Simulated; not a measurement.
**Magnetic state of NiI2 from several starts**

Does NiI2 prefer parallel or opposed moments?

Main program and level: unnamed code; PBE with U = 6 eV on Ni d; plane-wave spin-polarised DFT, collinear, PAW, self-consistent single point; PAW set soft_1.

The database entry behind the starting cell differs from later determinations by our own check (c about 0.7 % short), so it need not match the best structure at ambient conditions.

**1. Set-up**

It takes space group R-3m (No. 166, trigonal). The conventional cell has a = 3.903 Å, b = 3.903 Å, c = 19.670 Å, α = 90.00°, β = 90.00°, γ = 120.00°. Nearest to Ni lie 6 I at 2.79 Å. Nearest to I lie 3 Ni at 2.79 Å. Farther neighbours and most contacts between anions are not listed.

As a file:

```cif
data_structure
_symmetry_space_group_name_H-M 'R-3m:H'
_symmetry_Int_Tables_number 166
_cell_length_a 3.9030
_cell_length_b 3.9030
_cell_length_c 19.6700
_cell_angle_alpha 90.000
_cell_angle_beta 90.000
_cell_angle_gamma 120.000
_cell_volume 259.50
loop_
_atom_site_label
_atom_site_type_symbol
_atom_site_symmetry_multiplicity
_atom_site_Wyckoff_symbol
_atom_site_fract_x
_atom_site_fract_y
_atom_site_fract_z
_atom_site_occupancy
Ni1 Ni 3 a 0.00000 0.00000 0.00000 1
I1 I 6 c 0.00000 0.00000 0.25000 1
```

**2. Order 1, typed as ferro +**

The density is converged from the given moments; the state reached depends on that start.

All moments start parallel, the simplest order.

The input, input.yaml:

```yaml
crystal:
  lattice:
    - [1.9515, 1.1266990503, 6.5566666667]
    - [-1.9515, 1.1266990503, 6.5566666667]
    - [0.0, -2.2533981006, 6.5566666667]
  atoms:
    - { symbol: Ni, position: [0.0, 0.0, 0.0], spin: 2.0 }
    - { symbol: I, position: [0.25, 0.25, 0.25] }
    - { symbol: I, position: [0.75, 0.75, 0.75] }
magnetization:
  spin_polarized: true
kpoints:
  mp_grid: { grid: [8, 8, 8] }
hamiltonian:
  xc: pbe
  hubbard:
    sites: [{ species: Ni, l: d, u_eff: 6.0 }]
    projectors: ortho-atomic
  pseudopotentials: { kind: paw, paw: { folder: soft_1 } }
scf:
  occupations: { method: fermi_dirac, width: 0.05 }
checkpoint:
  write: ground.run
  compress: false
  write_wavefunctions: false
  write_every: 100000
```

Command:

```
dft run input.yaml --threads 4 --pin off --max-ram 8192MiB --backend cpu --events-out ev --progress --plain --runs-dir out
```

Numbers of over 12 decimals in the logs are rounded to 6 here.

Log:

```text
basis.fft_grid_basis auto: the FFT boxes are laid along the combinations [[1, 0, -1], [0, 1, -1], [0, 0, 1]] of the cell's own vectors, 3.903, 3.903 and 6.933 Å long. The dense box has 27×27×48 points. Along the cell's own vectors, as sized, it would have 48×48×48, 3.16 times as many. Of the 12 symmetry operations that the crystal satisfies within crystal.symmetry.tolerance (time reversal apart; of a slab, those that [...]
Engine: dft, aarch64-unknown-linux-gnu
Pseudopotentials: kind: paw
Pseudopotential: Ni, paw, valence charge 18, recommended cutoff 420 eV (normal), soft_1/Ni.paw
Pseudopotential: I, paw, valence charge 17, recommended cutoff 420 eV (normal), soft_1/I.paw
Functional definition: PBE
  parameter kappa = 0.804
  parameter beta = 0.066725
  exchange = pbe_x(kappa = kappa, mu = beta*pi^2/3)
  correlation = pbe_c(beta = beta)
Crystal: 3 atoms, lattice volume = 86.499 Å³
Basis set: ecut = 420 eV, 1737 PW (Γ), FFT grids on a1−a3, a2−a3, a3
Bands: 33, of which v1, the nominal top of the filled ones, is band 26 counted from 1 (25 counted from 0)
Symmetry: 12 space group operations
Space group: R-3m (ITA 166), of the structure as read, at distance tolerance 4.4e-5 Å
Magnetic group: BNS 166.97 (UNI 1327), of the structure as read, at distance tolerance 4.4e-5 Å
k-points: 65 of 512
Non-local potential: Ni, projectors of the file, l = 0: 3, l = 1: 2, l = 2: 3, l = 3: 1
Non-local potential: I, projectors of the file, l = 0: 2, l = 1: 2, l = 2: 2, l = 3: 1
PAW form: soft (Blöchl's): semilocal exchange-correlation on the pseudo side does not see the compensation charge
PAW one-centre angular grid: Ni, 590 points (default); XC on 64 Gauss nodes
PAW one-centre angular grid: I, 590 points (default); XC on 64 Gauss nodes
Initial density: superposition of atomic densities (chi_scale 0.1, normalization cell, long waves kept (reshape's long-wave potential 0.11 eV rms))
Starting moments: Σ|m| = 2 μB on 1 of 3 sites
Initial wavefunctions: pseudopotential atomic-orbital guess
Functional: x = pbe(κ = 0.804, μ = 0.219515), c = pbe(β = 0.066725)
SCF iter   1: F=—  HF=-20870.362892 eV  |F-HF|=—  |Δ(HF+E_count)|=         —  Δρ=2.08e-1 (↑2.66e-2 ↓2.08e-1)  dr2=4.92e1  dr2_m=7.09e0  M=0.299 μB ∫|m|=0.323 μB  β_m=0.30  ethr=3.10e-3  ⟨swp⟩=8.6  Hψ=20913  notcnv=0  defer=19
preconditioner: auto → Kerker (q_TF=auto, 2.506 Å⁻¹)  [metal: Δε(μ)=0.007 eV  Ē_g=11.758 eV  σ=0.050 eV  W_gap=0.04  n_scr=28 (ndim 8)  ℏωp=19.6 eV  f_vac=0.047  D(μ)=3.92/eV (n_scr^D=28)]
spin=Collinear: Kerker preconditioning applied to the charge; magnetization (m = ρ↑ − ρ↓) channel mixes plain (no charge-response kernel on spin).
SCF iter   2: F=—  HF=-20864.543852 eV  |F-HF|=—  |Δ(HF+E_count)|=    5.82e0  Δρ=5.72e-2 (↑3.76e-2 ↓5.72e-2)  dr2=7.73e0  dr2_m=1.36e0  M=0.983 μB ∫|m|=1.024 μB  β_m=0.30  ethr=3.10e-3  ⟨swp⟩=3.5  Hψ=11472  notcnv=0  defer=164
SCF iter   3: F=—  HF=-20863.682517 eV  |F-HF|=—  |Δ(HF+E_count)|=   8.61e-1  Δρ=2.61e-2 (↑2.61e-2 ↓2.33e-2)  dr2=2.47e0  dr2_m=2.44e-1  M=1.347 μB ∫|m|=1.384 μB  β_m=0.30  ethr=3.10e-3  ⟨swp⟩=3.1  Hψ=6261  notcnv=0  defer=166
SCF iter   4: F=—  HF=-20863.467613 eV  |F-HF|=—  |Δ(HF+E_count)|=   2.15e-1  Δρ=2.32e-2 (↑7.89e-3 ↓2.32e-2)  dr2=3.76e-1  dr2_m=1.42e-1  M=1.842 μB ∫|m|=1.867 μB  β_m=1.00  ethr=3.10e-3  ⟨swp⟩=3.2  Hψ=9659  notcnv=0  defer=167
SCF iter   5: F=—  HF=-20863.861839 eV  |F-HF|=—  |Δ(HF+E_count)|=   3.94e-1  Δρ=2.21e-2 (↑4.52e-3 ↓2.21e-2)  dr2=5.32e-1  dr2_m=7.74e-2  M=1.992 μB ∫|m|=2.046 μB  β_m=1.00  ethr=7.23e-4  ⟨swp⟩=2.4  Hψ=7077  notcnv=0  defer=168
SCF iter   6: F=—  HF=-20864.320340 eV  |F-HF|=—  |Δ(HF+E_count)|=   4.59e-1  Δρ=7.34e-2 (↑1.47e-2 ↓7.34e-2)  dr2=6.17e0  dr2_m=7.13e-1  M=1.584 μB ∫|m|=1.651 μB  β_m=0.30  ethr=7.23e-4  ⟨swp⟩=4.2  Hψ=10148  notcnv=0  defer=167
SCF iter   7: F=—  HF=-20864.001548 eV  |F-HF|=—  |Δ(HF+E_count)|=   3.19e-1  Δρ=1.94e-2 (↑5.67e-3 ↓1.94e-2)  dr2=3.22e-1  dr2_m=1.11e-1  M=1.998 μB ∫|m|=2.056 μB  β_m=1.00  ethr=7.23e-4  ⟨swp⟩=3.9  Hψ=9288  notcnv=0  defer=166
SCF iter   8: F=—  HF=-20864.154530 eV  |F-HF|=—  |Δ(HF+E_count)|=   1.53e-1  Δρ=4.63e-3 (↑3.06e-3 ↓4.63e-3)  dr2=7.57e-2  dr2_m=5.99e-4  M=1.999 μB ∫|m|=2.053 μB  β_m=1.00  ethr=6.19e-4  ⟨swp⟩=2.4  Hψ=7094  notcnv=0  defer=164
SCF iter   9: F=—  HF=-20864.286962 eV  |F-HF|=—  |Δ(HF+E_count)|=   1.32e-1  Δρ=7.47e-3 (↑2.50e-3 ↓7.47e-3)  dr2=9.69e-2  dr2_m=5.19e-3  M=2.000 μB ∫|m|=2.054 μB  β_m=1.00  ethr=1.46e-4  ⟨swp⟩=2.0  Hψ=6107  notcnv=0  defer=163
SCF iter  10: F=—  HF=-20864.382796 eV  |F-HF|=—  |Δ(HF+E_count)|=   9.58e-2  Δρ=1.39e-2 (↑5.40e-3 ↓1.39e-2)  dr2=3.20e-1  dr2_m=1.43e-2  M=2.000 μB ∫|m|=2.054 μB  β_m=1.00  ethr=1.46e-4  ⟨swp⟩=1.9  Hψ=5387  notcnv=0  defer=164
[...]
spin-set hold released at iteration 12 (site moments contracting): the magnetisation degrees of freedom join the quasi-Newton model from the next iteration; the mixer history was flushed
[...]
SCF iter  17: F=—  HF=-20864.491946 eV  |F-HF|=—  |Δ(HF+E_count)|=   1.30e-4  Δρ=3.95e-4 (↑1.97e-4 ↓3.95e-4)  dr2=2.02e-4  dr2_m=1.11e-5  M=2.000 μB ∫|m|=2.048 μB  β_m=0.92  ethr=2.09e-6  ⟨swp⟩=2.0  Hψ=4735  notcnv=0  defer=162
SCF iter  18: F=—  HF=-20864.491931 eV  |F-HF|=—  |Δ(HF+E_count)|=   1.52e-5  Δρ=2.45e-4 (↑6.71e-5 ↓2.45e-4)  dr2=1.01e-4  dr2_m=7.13e-6  M=2.000 μB ∫|m|=2.048 μB  β_m=0.96  ethr=3.88e-7  ⟨swp⟩=2.0  Hψ=7487  notcnv=0  defer=162
SCF iter  19: F=—  HF=-20864.491931 eV  |F-HF|=—  |Δ(HF+E_count)|=   1.78e-7  Δρ=3.22e-5 (↑2.13e-5 ↓3.22e-5)  dr2=4.23e-6  dr2_m=1.64e-7  M=2.000 μB ∫|m|=2.048 μB  β_m=0.92  ethr=1.95e-7  ⟨swp⟩=1.9  Hψ=4774  notcnv=0  defer=162
SCF iter  20: F=—  HF=-20864.491932 eV  |F-HF|=—  |Δ(HF+E_count)|=   1.05e-6  Δρ=1.68e-5 (↑6.78e-6 ↓1.68e-5)  dr2=6.21e-7  dr2_m=4.17e-8  M=2.000 μB ∫|m|=2.048 μB  β_m=0.96  ethr=8.13e-9  ⟨swp⟩=2.0  Hψ=6423  notcnv=0  defer=162
SCF iter  21: F=-20864.491933 eV  HF=-20864.491933 eV  |F-HF|=3.69e-8  |Δ(HF+E_count)|=   4.16e-7  Δρ=3.93e-6 (↑2.83e-6 ↓3.93e-6)  dr2=4.77e-8  dr2_m=1.92e-9  M=2.000 μB ∫|m|=2.048 μB  ethr=1.92e-10  ⟨swp⟩=2.0  Hψ=11805  notcnv=0
SCF 1 converged in 21 iterations: F = -20864.491933 eV  dr2 = 4.77e-8
  greatest PAW one-centre occupation: 1.001 electrons in one spin orbital (limit 2), on the Ni atom at site 0 (counted from 0), in its partial waves of l = 1
Symmetry: 6 space group operations
k-points: 90 of 512
Initial density: read from a saved state, or passed on in memory by an earlier SCF of this step, an earlier step, the calling program or the single point that the run made first
Starting moments: Σ|m| = 2 μB on 1 of 3 sites; this step starts from the density that it was given
Initial wavefunctions: those read from a saved state, or passed on in memory by an earlier step or the calling program
iter 1 solved again at ethr=9.14e-11 eV; its pass at ethr=1.92e-6 eV (dr2=4.75e-8 eV) is discarded
SCF iter   1: F=—  HF=-20864.491933 eV  |F-HF|=—  |Δ(HF+E_count)|=         —  Δρ=3.92e-6 (↑2.82e-6 ↓3.92e-6)  dr2=4.74e-8  dr2_m=1.93e-9  M=2.000 μB ∫|m|=2.048 μB  ethr=9.14e-11  ⟨swp⟩=1.0  Hψ=32755  notcnv=0
preconditioner: auto → Resta (q_TF=auto, 2.506 Å⁻¹)  ε∞=4.2  [insulator: Δε(μ)=0.955 eV  Ē_g=10.903 eV  σ=0.050 eV  W_gap=1.00  n_scr=28 (ndim 8)  ℏωp=19.6 eV  f_vac=0.064  D(μ)=0.00/eV (n_scr^D=0)  ε∞_Penn≈4.2]
spin=Collinear: Resta preconditioning applied to the charge; magnetization (m = ρ↑ − ρ↓) channel mixes plain (no charge-response kernel on spin).
SCF iter   2: F=—  HF=-20864.489975 eV  |F-HF|=—  |Δ(HF+E_count)|=   1.96e-3  Δρ=2.85e-3 (↑8.38e-4 ↓2.85e-3)  dr2=1.21e-2  dr2_m=8.34e-4  M=2.000 μB ∫|m|=2.047 μB  ethr=1.92e-6  ⟨swp⟩=1.0  Hψ=28643  notcnv=0
SCF iter   3: F=—  HF=-20864.491928 eV  |F-HF|=—  |Δ(HF+E_count)|=   1.95e-3  Δρ=1.36e-4 (↑3.26e-5 ↓1.36e-4)  dr2=2.56e-5  dr2_m=2.21e-6  M=2.000 μB ∫|m|=2.048 μB  ethr=1.92e-6  ⟨swp⟩=1.0  Hψ=13092  notcnv=0
SCF iter   4: F=-20864.491933 eV  HF=-20864.491933 eV  |F-HF|=1.50e-9  |Δ(HF+E_count)|=   4.22e-6  Δρ=6.57e-7 (↑5.67e-7 ↓6.57e-7)  dr2=1.25e-9  dr2_m=2.76e-11  M=2.000 μB ∫|m|=2.048 μB  ethr=1.92e-10  ⟨swp⟩=1.6  Hψ=12767  notcnv=0
SCF 2 converged in 4 iterations: F = -20864.491933 eV  dr2 = 1.25e-9
an SCF along what the orbitals of the run's state read of its open shells (or to have them read: on a GPU, or by another smearing), with 6 of the crystal's symmetry operations given up (90 k-points in place of 65), reached no lower state that the run goes on to. This is no proof of a minimum
SCF converged after 21 iterations
Magnetization: 2.0000 μB (27.0000 up, 25.0000 down)
Absolute magnetization: 2.0455 μB (∫|ρ↑−ρ↓|, with the PAW one-centre terms)
Spin contamination: 0.0035 ħ² per cell (⟨S²⟩ above its minimum at these occupations)
Per-site moments (μB) at R_I (Å): [(1.528084, 1.149438), (0.152396, 1.149438), (0.152396, 1.149438)]
Free energy (F): -20864.491933 eV
Harris-Foulkes:  -20864.491933 eV  (|F-HF|=3.69e-8)
Internal energy: -20864.491929 eV  (E = F + TS)
E sigma→0 (E₀):  -20864.491931 eV
Entropy (-TS):   -0.000003 eV (-0.001 meV/atom)
Fermi energy:    8.653573 eV
--- Per-component energies (eV) ---
  E_band       = -1179.687628
  E_kinetic    = 650.439844
  E_local      = -8679.681395  (includes V_loc(G=0)·N_el)
  E_nonlocal   = 117.166218
  E_hartree    = 4187.684058
  E_xc         = -326.172729
  E_vxc        = -364.287434  (∫ρ·V_xc dr)
  E_hubbard    = 1.261295  (on-site DFT+U / exact-exchange correction)
  E_vhub       = -22.999782  (the Hubbard potential's part of the band-sum identity)
  E_paw        = -11224.707485  (= ΣΔE_a)
  E_vpaw       = -1255.694106  (= ΣTr[D̂ρ^β])
  E_aug_tail   = -0.004029  (compensation charges beyond the density's cutoff)
  E_ewald      = -5590.477706
  E_smearing   = -0.000003  (= −TS)
  E_closure    = -0.000000  (closes the sum)
  Σ components = -20864.491933   (vs F -20864.491933, Δ=0.00e0)
Occupation matrices written to <dir>
```

Wall time 26 s (4 threads of Arm Neoverse V1, shared host); peak memory 1.4 GiB.

Site moment by atom:

| atom | site moment (μB) |
| --- | --- |
| Ni1 | 1.53 |
| I2 | 0.15 |
| I3 | 0.15 |

The run ends ferromagnetic, with moments up to 1.53 μB.

**3. Order 2, typed as antiferro q=(0,0,1/2) +−**

Wavevectors q are in fractions of the reciprocal vectors of the first cell as typed.

Opposed moments come next; the k mesh has the same density, so that energies compare.

To compare like with like, the orbital state of the lowest run so far is carried over.

This order needs a doubled cell of 6 atoms.

The input, input.yaml:

```yaml
crystal:
  lattice:
    - [1.9515, 1.1266990503, 6.5566666667]
    - [-1.9515, 1.1266990503, 6.5566666667]
    - [0.0, -4.5067962012, 13.1133333334]
  atoms:
    - { symbol: Ni, position: [0.0, 0.0, 0.0], spin: 2.0 }
    - { symbol: Ni, position: [0.0, 0.0, 0.5], spin: -2.0 }
    - { symbol: I, position: [0.25, 0.25, 0.125] }
    - { symbol: I, position: [0.25, 0.25, 0.625] }
    - { symbol: I, position: [0.75, 0.75, 0.375] }
    - { symbol: I, position: [0.75, 0.75, 0.875] }
magnetization:
  spin_polarized: true
kpoints:
  mp_grid: { grid: [8, 8, 4] }
hamiltonian:
  xc: pbe
  hubbard:
    occupation_matrices:
      a0_more:
        matrix:
          - [0.9973, 0.0, 0.0, 0.0, 0.0]
          - [0.0, 0.9979, 0.0, 0.0, -0.0003]
          - [0.0, 0.0, 0.9979, -0.0003, 0.0]
          - [0.0, 0.0, -0.0003, 0.9973, 0.0]
          - [0.0, -0.0003, 0.0, 0.0, 0.9973]
      a0_less:
        matrix:
          - [0.9948, 0.0, 0.0, 0.0, 0.0]
          - [0.0, 0.4967, 0.0, 0.0, 0.3376]
          - [0.0, 0.0, 0.4967, 0.3376, 0.0]
          - [0.0, 0.0, 0.3376, 0.7658, 0.0]
          - [0.0, 0.3376, 0.0, 0.0, 0.7658]
    sites:
      - { site: 0, l: d, u_eff: 6.0, starting_ns: [{ spin: up, occupation_matrix: a0_more }, { spin: down, occupation_matrix: a0_less }] }
      - { site: 1, l: d, u_eff: 6.0, starting_ns: [{ spin: up, occupation_matrix: a0_less }, { spin: down, occupation_matrix: a0_more }] }
    projectors: ortho-atomic
  pseudopotentials: { kind: paw, paw: { folder: soft_1 } }
scf:
  occupations: { method: fermi_dirac, width: 0.05 }
  lower_state_search: "off"
checkpoint:
  write: ground.run
  compress: false
  write_wavefunctions: false
  write_every: 100000
```

Log:

```text
[...]
Crystal: 6 atoms, lattice volume = 172.998 Å³
Basis set: ecut = 420 eV, 3423 PW (Γ)
Bands: 65, of which v1, the nominal top of the filled ones, is band 52 counted from 1 (51 counted from 0)
Symmetry: 4 space group operations
[...]
k-points: 78 of 256
[...]
Starting moments: Σ|m| = 4 μB on 2 of 6 sites
Starting magnetic order: antiferromagnet; a translation exchanges its spin sublattices: spin-degenerate at every k-point
[...]
SCF iter   1: F=—  HF=-41739.291104 eV  |F-HF|=—  |Δ(HF+E_count)|=         —  Δρ=1.43e-1 (↑1.43e-1 ↓1.43e-1)  dr2=9.37e1  dr2_m=1.31e1  M=0.000 μB ∫|m|=0.731 μB  β_m=0.30  ethr=3.10e-3  ⟨swp⟩=7.5  Hψ=21161  notcnv=0  defer=114
[...]
SCF iter  17: F=-41728.985671 eV  HF=-41728.985671 eV  |F-HF|=1.79e-8  |Δ(HF+E_count)|=   1.35e-7  Δρ=3.69e-6 (↑3.69e-6 ↓3.69e-6)  dr2=4.53e-8  dr2_m=9.60e-9  M=0.000 μB ∫|m|=3.699 μB  ethr=9.62e-11  ⟨swp⟩=2.0  Hψ=15522  notcnv=0
SCF 1 converged in 17 iterations: F = -41728.985671 eV  dr2 = 4.53e-8
[...]
SCF converged after 17 iterations
Magnetization: 0.0000 μB (52.0000 up, 52.0000 down)
Absolute magnetization: 3.6739 μB (∫|ρ↑−ρ↓|, with the PAW one-centre terms)
[...]
Per-site moments (μB) at R_I (Å): [(1.524221, 1.149438), (-1.524221, 1.149438), (0.049896, 1.149438), (-0.049896, 1.149438), (-0.049896, 1.149438), (0.049896, 1.149438)]
Free energy (F): -41728.985671 eV
[...]
Internal energy: -41728.985669 eV  (E = F + TS)
E sigma→0 (E₀):  -41728.985670 eV
Entropy (-TS):   -0.000002 eV (-0.000 meV/atom)
Fermi energy:    8.665298 eV
[...]
--- Specified on-site occupations, and those of the state reported ---
  electrons in the specified blocks: 17.0150 specified, 17.0201 found
  site 1 (l=d) ↑: largest change of an orbital's occupation 0.0107; electrons 3.5198 specified, 3.5234 found; spectral distance 0.0119
  site 0 (l=d) ↓: largest change of an orbital's occupation 0.0107; electrons 3.5198 specified, 3.5234 found; spectral distance 0.0119
[...]
Occupation matrices written to <dir>
```

Wall time 22 s (4 threads); peak memory 1.6 GiB; 88 s of CPU time.

Site moment by atom:

| atom | site moment (μB) |
| --- | --- |
| Ni1 | 1.52 |
| Ni2 | -1.52 |
| I3 | 0.05 |
| I4 | -0.05 |
| I5 | -0.05 |
| I6 | 0.05 |

The run ends antiferromagnetic, with moments up to 1.52 μB, 0.301 meV an atom below the first run in free energy.

**4. Start 3: ferro +**

A self-consistent run from these starting moments shows which magnetic state they lead to.

An open shell under U can end in several orbital states, so this order is run again from the occupation matrices of the lowest run so far.

The input, input.yaml:

```yaml
crystal:
  lattice:
    - [1.9515, 1.1266990503, 6.5566666667]
    - [-1.9515, 1.1266990503, 6.5566666667]
    - [0.0, -2.2533981006, 6.5566666667]
  atoms:
    - { symbol: Ni, position: [0.0, 0.0, 0.0], spin: 2.0 }
    - { symbol: I, position: [0.25, 0.25, 0.25] }
    - { symbol: I, position: [0.75, 0.75, 0.75] }
magnetization:
  spin_polarized: true
kpoints:
  mp_grid: { grid: [8, 8, 8] }
hamiltonian:
  xc: pbe
  hubbard:
    occupation_matrices:
      a0_more:
        matrix:
          - [0.9971, 0.0, 0.0, -0.0001, 0.0]
          - [0.0, 0.9977, 0.0, 0.0, -0.0002]
          - [0.0, 0.0, 0.9978, -0.0003, 0.0]
          - [-0.0001, 0.0, -0.0003, 0.9971, 0.0]
          - [0.0, -0.0002, 0.0, 0.0, 0.997]
      a0_less:
        matrix:
          - [0.9949, 0.0, 0.0014, -0.0008, 0.0]
          - [0.0, 0.5063, 0.0, 0.0, 0.3343]
          - [0.0014, 0.0, 0.4938, 0.3414, 0.0]
          - [-0.0008, 0.0, 0.3414, 0.7621, 0.0]
          - [0.0, 0.3343, 0.0, 0.0, 0.7662]
    sites:
      - { site: 0, l: d, u_eff: 6.0, starting_ns: [{ spin: up, occupation_matrix: a0_more }, { spin: down, occupation_matrix: a0_less }] }
    projectors: ortho-atomic
  pseudopotentials: { kind: paw, paw: { folder: soft_1 } }
scf:
  occupations: { method: fermi_dirac, width: 0.05 }
  lower_state_search: "off"
checkpoint:
  write: ground.run
  compress: false
  write_wavefunctions: false
  write_every: 100000
```

Log:

```text
[...]
Free energy (F): -20864.491933 eV
[...]
Internal energy: -20864.491929 eV  (E = F + TS)
E sigma→0 (E₀):  -20864.491931 eV
Entropy (-TS):   -0.000003 eV (-0.001 meV/atom)
Fermi energy:    8.653666 eV
[...]
--- Specified on-site occupations, and those of the state reported ---
  electrons in the specified blocks: 8.5100 specified, 8.5074 found
[...]
Occupation matrices written to <dir>
[key lines of the parts left out:]
SCF converged after 16 iterations
Magnetization: 2.0000 μB (27.0000 up, 25.0000 down)
```

Elapsed: 17 s, on 4 threads; peak memory 0.89 GiB.

Site moment by atom:

| atom | site moment (μB) |
| --- | --- |
| Ni1 | 1.53 |
| I2 | 0.15 |
| I3 | 0.15 |

The run ends ferromagnetic, with moments up to 1.53 μB.

It ends on the same state as the earlier run of this order.

**5. Ranking**

Lowest of the starts tried; no proof of the ground state. Ranking, by row:

| typed order | final state | order kept | energy over the lowest (meV an atom) | energy (meV a magnetic atom) | largest moment (μB) | net moment (μB a cell) | atoms |
| --- | --- | --- | --- | --- | --- | --- | --- |
| antiferro q=(0,0,1/2) +- | antiferromagnetic | yes | 0 | 0 | 1.524 | 0 | 6 |
| ferro + | ferromagnetic | yes | 0.301 | 0.903 | 1.528 | 2 | 3 |

**6. Outcome**

```json
{
 "lowest state found": "antiferromagnetic (typed antiferro q=(0,0,1/2) +−)",
 "largest site moment in that state": "1.52 μB",
 "net moment a cell in that state": "0 μB",
 "next state": "ferromagnetic, 0.903 meV a magnetic atom higher"
}
```

What this shows: Of the runs that finished, the antiferromagnetic state from the start «antiferro q=(0,0,1/2) +−» lies lowest, with moments up to 1.52 μB, 0.90 meV a magnetic atom below the next, a ferromagnetic state. The two lowest states lie so close that the mesh, the functional or spin–orbit coupling could swap them. The moments on Ni change by no more than 1 % between the orders, so they keep their size.

**Limits.** Only 2 distinct end states were reached, which is no proof of the ground state: further patterns and wavevectors are not in the ranking. The cell is a database entry; whether it is the phase that this substance takes at low temperature was not checked, so the results belong to this structure alone. The program's own search for lower states was off in the run that this rests on.

[Logs and program files are shortened in this print: banners, set-up blocks, solver, clock and traceback lines can be left out without a mark of their own.]

[Logs are printed without paths, hosts, clocks, repeated set-up lines and the standing remarks that a program may print on its own settings, such as how far it seeks lower states.]

[Hosts, paths, dates, database ids (printed as entryN), source tags and the programs' standing remarks are cut or masked in the printed files.]

[Where a cell is said to come from a database of computed structures, the database is the Materials Project.]
